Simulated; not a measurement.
# NaTiS2: parallel and opposed starts

A self-consistent run ends on one state, which hangs on the start. Several orders of NaTiS2 are therefore started and their energies compared.

Method: PBEsol with U = 3 eV on Ti d; plane-wave spin-polarised DFT, collinear, default PAW files, self-consistent single point.

In doubt: couplings from runs with rigid moments are approximate, which bears on exchange couplings and what follows from them.

## Step 1: The starting structure

It takes space group P-3m1 (No. 164, trigonal). The conventional cell has a = 3.557 Å, b = 3.557 Å, c = 6.721 Å, α = 90.00°, β = 90.00°, γ = 120.00°. Nearest to Na lie 6 S at 2.83 Å. Nearest to Ti lie 6 S at 2.50 Å. Nearest to S lie 3 Ti at 2.50 Å and 3 Na at 2.83 Å. Farther neighbours and most contacts between anions are not listed.

Structure file:

```cif
data_structure
_symmetry_space_group_name_H-M 'P-3m1'
_symmetry_Int_Tables_number 164
_cell_length_a 3.5574
_cell_length_b 3.5574
_cell_length_c 6.7208
_cell_angle_alpha 90.000
_cell_angle_beta 90.000
_cell_angle_gamma 120.000
_cell_volume 73.66
loop_
_atom_site_label
_atom_site_type_symbol
_atom_site_symmetry_multiplicity
_atom_site_Wyckoff_symbol
_atom_site_fract_x
_atom_site_fract_y
_atom_site_fract_z
_atom_site_occupancy
Na1 Na 1 b 0.00000 0.00000 0.50000 1
Ti1 Ti 1 a 0.00000 0.00000 0.00000 1
S1 S 2 d 0.66667 0.33333 0.78894 1
```

## Step 2: Run 1 (ferro +)

The density is converged from the given moments; the state reached depends on that start.

All moments start parallel, the simplest order.

input.yaml

```yaml
crystal:
  lattice:
    - [3.5573821738, 0.0, 0.0]
    - [-1.7786910869, 3.0807833335, 0.0]
    - [0.0, 0.0, 6.720817123]
  atoms:
    - { symbol: Na, position: [0.0, 0.0, 0.5] }
    - { symbol: Ti, position: [0.0, 0.0, 0.0], spin: 1.0 }
    - { symbol: S, position: [0.66666667, 0.33333333, 0.78894246] }
    - { symbol: S, position: [0.33333333, 0.66666667, 0.21105754] }
magnetization:
  spin_polarized: true
kpoints:
  mp_grid: { grid: [8, 8, 4] }
hamiltonian:
  xc: pbesol
  hubbard: { sites: [{ species: Ti, l: d, u_eff: 3.0 }] }
scf:
  occupations: { method: fermi_dirac, width: 0.05 }
checkpoint:
  write: ground.run
  compress: false
  write_wavefunctions: false
  write_every: 100000
```

On the command line:

```sh
$ dft run input.yaml --threads 2 --pin off --max-ram 5120MiB --backend cpu --events-out ev --progress --plain --runs-dir out
```

Numbers of over 12 decimals in the logs are rounded to 6 here.

Output:

```text
Na: projections on atomic orbitals take those of the free atom [He] 2s2 2p6 3s1, of charge +0.00 (hamiltonian.pseudopotentials.projection_atoms); the dataset's partial waves leave at most 1.8e-8 of an orbital's norm unspanned inside its sphere
Ti: projections on atomic orbitals take those of the free atom [Ne] 3s2 3p6 3d2 4s2, of charge +0.00 (hamiltonian.pseudopotentials.projection_atoms); the dataset's partial waves leave at most 4.1e-7 of an orbital's norm unspanned inside its sphere
S: projections on atomic orbitals take those of the free atom [Ne] 3s2 3p4, of charge +0.00 (hamiltonian.pseudopotentials.projection_atoms); the dataset's partial waves leave at most 1.6e-7 of an orbital's norm unspanned inside its sphere
Engine: dft, aarch64-unknown-linux-gnu
Pseudopotentials: kind: paw
Pseudopotential: Na, paw, valence charge 9, recommended cutoff 420 eV (normal), Na.paw
Pseudopotential: Ti, paw, valence charge 12, recommended cutoff 420 eV (normal), Ti.paw
Pseudopotential: S, paw, valence charge 6, recommended cutoff 420 eV (normal), S.paw
Functional definition: PBEsol
  exchange = pbesol_x
  correlation = pbesol_c
Crystal: 4 atoms, lattice volume = 73.657 Å³
Basis set: ecut = 420 eV, 1445 PW (Γ)
Bands: 21, of which v1, the nominal top of the filled ones, is band 17 counted from 1 (16 counted from 0)
Symmetry: 12 space group operations
Space group: P-3m1 (ITA 164), of the structure as read, at distance tolerance 4.2e-5 Å
Magnetic group: BNS 164.85 (UNI 1315), of the structure as read, at distance tolerance 4.2e-5 Å
k-points: 35 of 256
Non-local potential: Na, projectors of the file, l = 0: 3, l = 1: 2, l = 2: 1
Non-local potential: Ti, projectors of the file, l = 0: 3, l = 1: 2, l = 2: 3, l = 3: 1
Non-local potential: S, projectors of the file, l = 0: 2, l = 1: 2, l = 2: 2
PAW form: soft (Blöchl's): semilocal exchange-correlation on the pseudo side does not see the compensation charge
PAW frozen core: Na, regenerated for the run's functional, and the local potential with it (the file was generated under x = pbe(κ = 0.804, μ = 0.219515), c = pbe(β = 0.066725))
PAW frozen core: Ti, regenerated for the run's functional, and the local potential with it (the file was generated under x = pbe(κ = 0.804, μ = 0.219515), c = pbe(β = 0.066725))
PAW frozen core: S, regenerated for the run's functional, and the local potential with it (the file was generated under x = pbe(κ = 0.804, μ = 0.219515), c = pbe(β = 0.066725))
PAW one-centre angular grid: Na, 110 points (default); XC on 64 Gauss nodes
PAW one-centre angular grid: Ti, 590 points (default); XC on 64 Gauss nodes
PAW one-centre angular grid: S, 110 points (default); XC on 64 Gauss nodes
Initial density: superposition of atomic densities (chi_scale 0.1, normalization cell, long waves kept (reshape's long-wave potential 0.20 eV rms))
Starting moments: Σ|m| = 1 μB on 1 of 4 sites
Initial wavefunctions: pseudopotential atomic-orbital guess
Functional: x = pbesol(κ = 0.804, μ = 0.123457), c = pbesol(β = 0.046)
SCF iter   1: F=—  HF=-5723.225762 eV  |F-HF|=—  |Δ(HF+E_count)|=         —  Δρ=3.50e-2 (↑3.50e-2 ↓2.50e-2)  dr2=4.11e0  dr2_m=1.01e-1  M=0.914 μB ∫|m|=1.012 μB  β_m=0.30  ethr=3.10e-3  ⟨swp⟩=5.4  Hψ=6980  notcnv=0
preconditioner: auto → Kerker (q_TF=auto, 2.387 Å⁻¹)  [metal: Δε(μ)=0.027 eV  Ē_g=8.220 eV  σ=0.050 eV  W_gap=0.13  n_scr=22 (ndim 8)  ℏωp=17.8 eV  f_vac=0.000  D(μ)=2.02/eV (n_scr^D=10)]
spin=Collinear: Kerker preconditioning applied to the charge; magnetization (m = ρ↑ − ρ↓) channel mixes plain (no charge-response kernel on spin).
SCF iter   2: F=—  HF=-5722.744157 eV  |F-HF|=—  |Δ(HF+E_count)|=   4.82e-1  Δρ=1.93e-2 (↑1.93e-2 ↓1.76e-2)  dr2=1.69e0  dr2_m=3.20e-2  M=0.994 μB ∫|m|=1.135 μB  β_m=0.30  ethr=3.10e-3  ⟨swp⟩=2.5  Hψ=2692  notcnv=0
SCF iter   3: F=—  HF=-5722.478269 eV  |F-HF|=—  |Δ(HF+E_count)|=   2.66e-1  Δρ=1.03e-2 (↑1.03e-2 ↓9.75e-3)  dr2=3.56e-1  dr2_m=1.94e-2  M=1.000 μB ∫|m|=1.220 μB  β_m=1.00  ethr=3.10e-3  ⟨swp⟩=2.9  Hψ=2886  notcnv=0
SCF iter   4: F=—  HF=-5722.444907 eV  |F-HF|=—  |Δ(HF+E_count)|=   3.34e-2  Δρ=5.27e-3 (↑5.27e-3 ↓3.90e-3)  dr2=8.84e-2  dr2_m=1.97e-3  M=1.000 μB ∫|m|=1.250 μB  β_m=0.30  ethr=1.08e-3  ⟨swp⟩=2.2  Hψ=3068  notcnv=0
SCF iter   5: F=—  HF=-5722.466582 eV  |F-HF|=—  |Δ(HF+E_count)|=   2.17e-2  Δρ=4.96e-3 (↑4.96e-3 ↓3.36e-3)  dr2=2.93e-2  dr2_m=3.68e-3  M=1.000 μB ∫|m|=1.275 μB  β_m=1.00  ethr=2.68e-4  ⟨swp⟩=2.3  Hψ=1901  notcnv=0
SCF iter   6: F=—  HF=-5722.497863 eV  |F-HF|=—  |Δ(HF+E_count)|=   3.13e-2  Δρ=3.41e-3 (↑3.41e-3 ↓1.85e-3)  dr2=7.42e-3  dr2_m=1.87e-3  M=1.000 μB ∫|m|=1.274 μB  β_m=0.30  ethr=8.88e-5  ⟨swp⟩=2.0  Hψ=3196  notcnv=0  defer=2
SCF iter   7: F=—  HF=-5722.538251 eV  |F-HF|=—  |Δ(HF+E_count)|=   4.04e-2  Δρ=4.86e-3 (↑4.86e-3 ↓1.18e-3)  dr2=7.05e-3  dr2_m=5.15e-3  M=1.000 μB ∫|m|=1.276 μB  β_m=1.00  ethr=2.25e-5  ⟨swp⟩=2.0  Hψ=2929  notcnv=0  defer=5
SCF iter   8: F=—  HF=-5722.583640 eV  |F-HF|=—  |Δ(HF+E_count)|=   4.54e-2  Δρ=3.87e-3 (↑3.87e-3 ↓8.99e-4)  dr2=5.86e-3  dr2_m=2.01e-3  M=1.000 μB ∫|m|=1.261 μB  β_m=0.30  ethr=2.13e-5  ⟨swp⟩=2.4  Hψ=2893  notcnv=0  defer=5
SCF iter   9: F=—  HF=-5722.625015 eV  |F-HF|=—  |Δ(HF+E_count)|=   4.14e-2  Δρ=3.66e-3 (↑3.66e-3 ↓9.99e-4)  dr2=3.78e-3  dr2_m=3.01e-3  M=1.000 μB ∫|m|=1.248 μB  β_m=0.30  ethr=1.78e-5  ⟨swp⟩=1.9  Hψ=2419  notcnv=0  defer=5
Mixer restart at iter 9: flushing history
spin-set hold released at iteration 9 (site moments contracting): the magnetisation degrees of freedom join the quasi-Newton model from the next iteration; the mixer history was flushed
[...]
SCF iter  15: F=—  HF=-5722.737416 eV  |F-HF|=—  |Δ(HF+E_count)|=   1.71e-5  Δρ=2.66e-5 (↑2.66e-5 ↓1.47e-5)  dr2=4.31e-6  dr2_m=7.73e-8  M=1.000 μB ∫|m|=1.147 μB  β_m=0.95  ethr=8.50e-8  ⟨swp⟩=2.1  Hψ=2158  notcnv=0  defer=8
SCF iter  16: F=—  HF=-5722.737416 eV  |F-HF|=—  |Δ(HF+E_count)|=   2.90e-7  Δρ=9.11e-6 (↑8.93e-6 ↓9.11e-6)  dr2=3.15e-7  dr2_m=2.08e-9  M=1.000 μB ∫|m|=1.147 μB  β_m=0.86  ethr=1.31e-8  ⟨swp⟩=2.0  Hψ=2239  notcnv=0  defer=8
iter 17 did not close the SCF: its close was put off for a magnetic moment that had not settled (scf_convergence_deferred on its scf_iter line)
SCF iter  17: F=-5722.737416 eV  HF=-5722.737416 eV  |F-HF|=2.93e-8  |Δ(HF+E_count)|=   1.47e-7  Δρ=5.87e-6 (↑5.87e-6 ↓1.99e-6)  dr2=2.21e-8  dr2_m=6.02e-9  M=1.000 μB ∫|m|=1.147 μB  β_m=0.93  ethr=3.03e-10  ⟨swp⟩=1.0  Hψ=4269  notcnv=0
SCF iter  18: F=-5722.737416 eV  HF=-5722.737416 eV  |F-HF|=2.41e-10  |Δ(HF+E_count)|=   4.33e-8  Δρ=1.59e-6 (↑1.59e-6 ↓6.93e-7)  dr2=3.16e-9  dr2_m=4.25e-10  M=1.000 μB ∫|m|=1.147 μB  ethr=6.70e-11  ⟨swp⟩=1.0  Hψ=4282  notcnv=0
SCF 1 converged in 18 iterations: F = -5722.737416 eV  dr2 = 3.16e-9
  greatest PAW one-centre occupation: 0.999 electrons in one spin orbital (limit 2), on the Na atom at site 0 (counted from 0), in its partial waves of l = 0
Symmetry: 4 space group operations
k-points: 78 of 256
Initial density: read from a saved state, or passed on in memory by an earlier SCF of this step, an earlier step, the calling program or the single point that the run made first
Starting moments: Σ|m| = 1 μB on 1 of 4 sites; this step starts from the density that it was given
Initial wavefunctions: those read from a saved state, or passed on in memory by an earlier step or the calling program
iter 1 solved again at ethr=9.61e-12 eV; its pass at ethr=3.03e-6 eV (dr2=3.17e-9 eV) is discarded
SCF iter   1: F=—  HF=-5722.737416 eV  |F-HF|=—  |Δ(HF+E_count)|=         —  Δρ=1.59e-6 (↑1.59e-6 ↓6.95e-7)  dr2=3.17e-9  dr2_m=4.24e-10  M=1.000 μB ∫|m|=1.147 μB  ethr=9.61e-12  ⟨swp⟩=1.0  Hψ=17861  notcnv=0
preconditioner: auto → Resta (q_TF=auto, 2.387 Å⁻¹)  ε∞=6.3  [insulator: Δε(μ)=1.365 eV  Ē_g=7.753 eV  σ=0.050 eV  W_gap=1.00  n_scr=22 (ndim 8)  ℏωp=17.8 eV  f_vac=0.009  D(μ)=0.00/eV (n_scr^D=0)  ε∞_Penn≈6.3]
spin=Collinear: Resta preconditioning applied to the charge; magnetization (m = ρ↑ − ρ↓) channel mixes plain (no charge-response kernel on spin).
SCF iter   2: F=—  HF=-5722.734036 eV  |F-HF|=—  |Δ(HF+E_count)|=   3.38e-3  Δρ=1.20e-3 (↑1.20e-3 ↓8.92e-4)  dr2=1.97e-3  dr2_m=2.39e-5  M=1.000 μB ∫|m|=1.144 μB  ethr=3.03e-6  ⟨swp⟩=1.0  Hψ=16578  notcnv=0
SCF iter   3: F=—  HF=-5722.737403 eV  |F-HF|=—  |Δ(HF+E_count)|=   3.37e-3  Δρ=5.63e-5 (↑5.63e-5 ↓4.02e-5)  dr2=5.08e-6  dr2_m=2.63e-7  M=1.000 μB ∫|m|=1.147 μB  ethr=3.03e-6  ⟨swp⟩=1.0  Hψ=7725  notcnv=0
SCF iter   4: F=-5722.737416 eV  HF=-5722.737416 eV  |F-HF|=2.10e-9  |Δ(HF+E_count)|=   1.27e-5  Δρ=9.55e-7 (↑9.55e-7 ↓6.04e-7)  dr2=2.70e-9  dr2_m=7.43e-11  M=1.000 μB ∫|m|=1.147 μB  ethr=3.03e-10  ⟨swp⟩=1.0  Hψ=7248  notcnv=0
SCF 2 converged in 4 iterations: F = -5722.737416 eV  dr2 = 2.70e-9
an SCF along what the orbitals of the run's state read of its open shells (or to have them read: on a GPU, or by another smearing), with 8 of the crystal's symmetry operations given up (78 k-points in place of 35), reached no lower state that the run goes on to. This is no proof of a minimum
SCF converged after 18 iterations
Magnetization: 1.0000 μB (17.0000 up, 16.0000 down)
Absolute magnetization: 1.1468 μB (∫|ρ↑−ρ↓|, with the PAW one-centre terms)
Spin contamination: 0.0091 ħ² per cell (⟨S²⟩ above its minimum at these occupations)
Per-site moments (μB) at R_I (Å): [(0.00358817, 1.165954), (0.810205, 1.029632), (-0.021856, 1.029632), (-0.021856, 1.029632)]
Free energy (F): -5722.737416 eV
Harris-Foulkes:  -5722.737416 eV  (|F-HF|=2.41e-10)
Internal energy: -5722.737416 eV  (E = F + TS)
E sigma→0 (E₀):  -5722.737416 eV
Entropy (-TS):   -0.000000 eV (-0.000 meV/atom)
Fermi energy:    8.199483 eV
--- Per-component energies (eV) ---
  E_band       = -393.553955
  E_kinetic    = 608.787198
  E_local      = -2566.261281  (includes V_loc(G=0)·N_el)
  E_nonlocal   = 182.023269
  E_hartree    = 974.415537
  E_xc         = -329.638728
  E_vxc        = -348.908475  (∫ρ·V_xc dr)
  E_hubbard    = 1.968510  (on-site DFT+U / exact-exchange correction)
  E_vhub       = 0.067778  (the Hubbard potential's part of the band-sum identity)
  E_paw        = -2443.773257  (= ΣΔE_a)
  E_vpaw       = -218.092064  (= ΣTr[D̂ρ^β])
  E_aug_tail   = 0.000096  (compensation charges beyond the density's cutoff)
  E_ewald      = -2150.576737
  E_core_change = 0.317977  (= ΣΔE_core)
  E_smearing   = -0.000000  (= −TS)
  E_closure    = 0.000000  (closes the sum)
  Σ components = -5722.737416   (vs F -5722.737416, Δ=0.00e0)
Occupation matrices written to <dir>
```

Elapsed: 25 s, on 2 threads of Arm Neoverse V1, shared host; peak memory 0.84 GiB; 50 s of CPU time.

Site moment by atom:

```
atom  site moment (μB)
 Na1             0.004
 Ti2             0.810
  S3            -0.022
  S4            -0.022
```

The run ends ferromagnetic, with moments up to 0.810 μB.

## Step 3: Start 2: antiferro q=(0,1/2,0) +−

Wavevectors q are in fractions of the reciprocal vectors of the first cell as typed.

Opposed moments come next; the k mesh has the same density, so that energies compare.

The shells start from the occupation matrices of the lowest run so far, in the hope that the orders share one orbital state.

This order needs a doubled cell of 8 atoms.

input.yaml

```yaml
crystal:
  lattice:
    - [3.5573821738, 0.0, 0.0]
    - [-3.5573821738, 6.161566667, 0.0]
    - [0.0, 0.0, 6.720817123]
  atoms:
    - { symbol: Na, position: [0.0, 0.0, 0.5] }
    - { symbol: Na, position: [0.0, 0.5, 0.5] }
    - { symbol: Ti, position: [0.0, 0.0, 0.0], spin: 1.0 }
    - { symbol: Ti, position: [0.0, 0.5, 0.0], spin: -1.0 }
    - { symbol: S, position: [0.66666667, 0.166666665, 0.78894246] }
    - { symbol: S, position: [0.66666667, 0.666666665, 0.78894246] }
    - { symbol: S, position: [0.33333333, 0.333333335, 0.21105754] }
    - { symbol: S, position: [0.33333333, 0.833333335, 0.21105754] }
magnetization:
  spin_polarized: true
kpoints:
  mp_grid: { grid: [8, 4, 4] }
hamiltonian:
  xc: pbesol
  hubbard:
    occupation_matrices:
      a1_more:
        matrix:
          - [0.9407, 0.0, 0.0, 0.0, 0.0]
          - [0.0, 0.2497, 0.0, 0.0, 0.085]
          - [0.0, 0.0, 0.2497, 0.085, 0.0]
          - [0.0, 0.0, 0.085, 0.1836, 0.0]
          - [0.0, 0.085, 0.0, 0.0, 0.1836]
      a1_less:
        matrix:
          - [0.0651, 0.0, 0.0, 0.0, 0.0]
          - [0.0, 0.2002, 0.0, 0.0, 0.0862]
          - [0.0, 0.0, 0.2002, 0.0862, 0.0]
          - [0.0, 0.0, 0.0862, 0.1534, 0.0]
          - [0.0, 0.0862, 0.0, 0.0, 0.1534]
    sites:
      - { site: 2, l: d, u_eff: 3.0, starting_ns: [{ spin: up, occupation_matrix: a1_more }, { spin: down, occupation_matrix: a1_less }] }
      - { site: 3, l: d, u_eff: 3.0, starting_ns: [{ spin: up, occupation_matrix: a1_less }, { spin: down, occupation_matrix: a1_more }] }
scf:
  occupations: { method: fermi_dirac, width: 0.05 }
  lower_state_search: "off"
checkpoint:
  write: ground.run
  compress: false
  write_wavefunctions: false
  write_every: 100000
```

Output:

```text
[...]
Crystal: 8 atoms, lattice volume = 147.314 Å³
Basis set: ecut = 420 eV, 2897 PW (Γ)
Bands: 42, of which v1, the nominal top of the filled ones, is band 33 counted from 1 (32 counted from 0)
[... 1 set-up line left out ...]
[...]
k-points: 46 of 128
[...]
Starting moments: Σ|m| = 2 μB on 2 of 8 sites
Starting magnetic order: antiferromagnet; a translation exchanges its spin sublattices: spin-degenerate at every k-point
[...]
SCF iter   1: F=—  HF=-11447.064572 eV  |F-HF|=—  |Δ(HF+E_count)|=         —  Δρ=3.35e-2 (↑3.35e-2 ↓3.35e-2)  dr2=7.15e0  dr2_m=3.83e-1  M=0.000 μB ∫|m|=1.953 μB  β_m=0.30  ethr=3.10e-3  ⟨swp⟩=6.3  Hψ=8193  notcnv=0
[...]
SCF iter  17: F=-11445.454401 eV  HF=-11445.454401 eV  |F-HF|=5.75e-10  |Δ(HF+E_count)|=   3.74e-8  Δρ=7.10e-7 (↑7.10e-7 ↓7.10e-7)  dr2=2.94e-9  dr2_m=1.65e-10  M=0.000 μB ∫|m|=2.096 μB  ethr=7.94e-11  ⟨swp⟩=1.0  Hψ=5491  notcnv=0
SCF 1 converged in 17 iterations: F = -11445.454401 eV  dr2 = 2.94e-9
[...]
SCF converged after 17 iterations
Magnetization: 0.0000 μB (33.0000 up, 33.0000 down)
Absolute magnetization: 2.0926 μB (∫|ρ↑−ρ↓|, with the PAW one-centre terms)
[...]
Per-site moments (μB) at R_I (Å): [(0.00101154, 1.165954), (-0.00101154, 1.165954), (0.776924, 1.029632), (-0.776924, 1.029632), (-0.00679887, 1.029632), (0.00679887, 1.029632), (0.00679887, 1.029632), (-0.00679887, 1.029632)]
Free energy (F): -11445.454401 eV
[...]
Internal energy: -11445.454401 eV  (E = F + TS)
E sigma→0 (E₀):  -11445.454401 eV
Entropy (-TS):   -0.000000 eV (-0.000 meV/atom)
Fermi energy:    8.056647 eV
[...]
--- Specified on-site occupations, and those of the state reported ---
  electrons in the specified blocks: 5.1592 specified, 5.1541 found
  site 3 (l=d) ↓: largest change of an orbital's occupation 0.0306; electrons 1.8073 specified, 1.7779 found; spectral distance 0.0245
  site 2 (l=d) ↑: largest change of an orbital's occupation 0.0306; electrons 1.8073 specified, 1.7779 found; spectral distance 0.0245
[...]
Occupation matrices written to <dir>
```

Wall time 16 s (2 threads); peak memory 0.76 GiB.

Site moment by atom:

```
atom  site moment (μB)
 Na1             0.001
 Na2            -0.001
 Ti3             0.777
 Ti4            -0.777
  S5            -0.007
  S6             0.007
  S7             0.007
  S8            -0.007
```

The run ends antiferromagnetic, with moments up to 0.777 μB, 2.55 meV an atom above the first run in free energy.

## Step 4: Energies of the orders

Lowest of the starts tried; no proof of the ground state. Ranking, by row:

```
             typed order        final state  order kept  energy over the lowest (meV an atom)  energy (meV a magnetic atom)  largest moment (μB)  net moment (μB a cell)  atoms
                 ferro +      ferromagnetic         yes                                     0                             0                 0.81                       1      4
antiferro q=(0,1/2,0) +-  antiferromagnetic         yes                                 2.554                         10.21                0.777                       0      8
```

## Step 5: Summary of results

| Property | Result |
| --- | --- |
| lowest state found | ferromagnetic (typed ferro +) |
| largest site moment in that state | 0.810 μB |
| net moment a cell in that state | 1 μB |
| next state | antiferromagnetic, 10.2 meV a magnetic atom higher |

What this shows: Of the runs that finished, the ferromagnetic state from the start «ferro +» lies lowest, with moments up to 0.810 μB, 10 meV a magnetic atom below the next, an antiferromagnetic state. The moments on Ti change by no more than 5 % between the orders, so they keep their size. A coupling run on the lowest state with moments reads a negative rotation (-1.0 meV a cell at q = (0.00, 0.00, -0.50) of its cell, a point of a coarse mesh), so another order, collinear or not, may lie lower; for orders in the ranking the self-consistent energies outweigh this reading.

Caveats: Only the starts of this study were tried, which is no proof of the ground state: further patterns and wavevectors are not in the ranking. The cell is a computed entry of a database, at its computed volume; whether it is the phase that this substance takes at low temperature was not checked, so the results belong to this structure alone.

[Logs and program files are shortened in this print: banners, set-up blocks, solver, clock and traceback lines can be left out without a mark of their own.]

[Logs are printed without paths, hosts, clocks, repeated set-up lines and the standing remarks that a program may print on its own settings, such as how far it seeks lower states.]

[Hosts, paths, dates, database ids (printed as entryN), source tags and the programs' standing remarks are cut or masked in the printed files.]

[Where a cell is said to come from a database of computed structures, the database is the Materials Project.]
